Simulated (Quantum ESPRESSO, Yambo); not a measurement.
Diamond (Fd-3m, 2 atoms a cell), treated twice.

It takes space group Fd-3m (No. 227, cubic). The conventional cell has a = 3.567 Å, b = 3.567 Å, c = 3.567 Å, α = 90.00°, β = 90.00°, γ = 90.00°. Nearest to C lie 4 C at 1.54 Å.

```xyz
2
Lattice="0.0000 1.7834 1.7834 1.7834 0.0000 1.7834 1.7834 1.7834 0.0000" Properties=species:S:1:pos:R:3 pbc="T T T"
C     0.0000    0.0000    0.0000
C     0.8917    0.8917    0.8917
```

The cell and positions come from the Crystallography Open Database and are kept as given unless a step says otherwise.

The first (Yambo, G0W0 on PBE, norm-conserving files, 6×6×6 mesh, 51 bands, screening to 210.9 eV, Godby-Needs plasmon pole) moved the gap on the mesh from 4.21 eV to 5.49 eV.

Q: What gap does the second give (Yambo, evGW0 on PBE, norm-conserving files, 6×6×6 mesh, 51 bands, screening to 210.9 eV, Godby-Needs plasmon pole, carried to self-consistency)?

5.64 eV, that is +0.15 eV from the first. Updating the levels in G widens the gap a little.

The 6×6×6 mesh is coarse for this cell, which bears on the long-range parts of exchange and screening.

Wall times in the study that this comes from, which may hold more runs than are used here (PBE, C, 2 atoms, cutoff 74 Ry), all on 8 MPI ranks of Arm Neoverse V1, shared host:

| program | run | k-mesh | bands | wall time |
| --- | --- | --- | --- | --- |
| Quantum ESPRESSO's pw.x | SCF | 10×10×10 | – | 1.6 s |
| Quantum ESPRESSO's pw.x | states at fixed density | 6×6×6 | 51 | 1.5 s |

Each time is that of one step. Some steps read the files of earlier runs, which need not all be listed here.

[Paths, hosts, dates, memory and timing lines, banners, echoed tables and standing remarks are left out of the program output.]

[Logs are printed without paths, hosts, clocks, repeated set-up lines and the standing remarks that a program may print on its own settings, such as how far it seeks lower states.]

[Runs of the session that timed out or met a known fault of the program may be left out.]

[Hosts, paths, dates, database ids (printed as entryN), source tags and the programs' standing remarks are cut or masked in the printed files.]

[This study's Quantum ESPRESSO runs used version 7.5.]
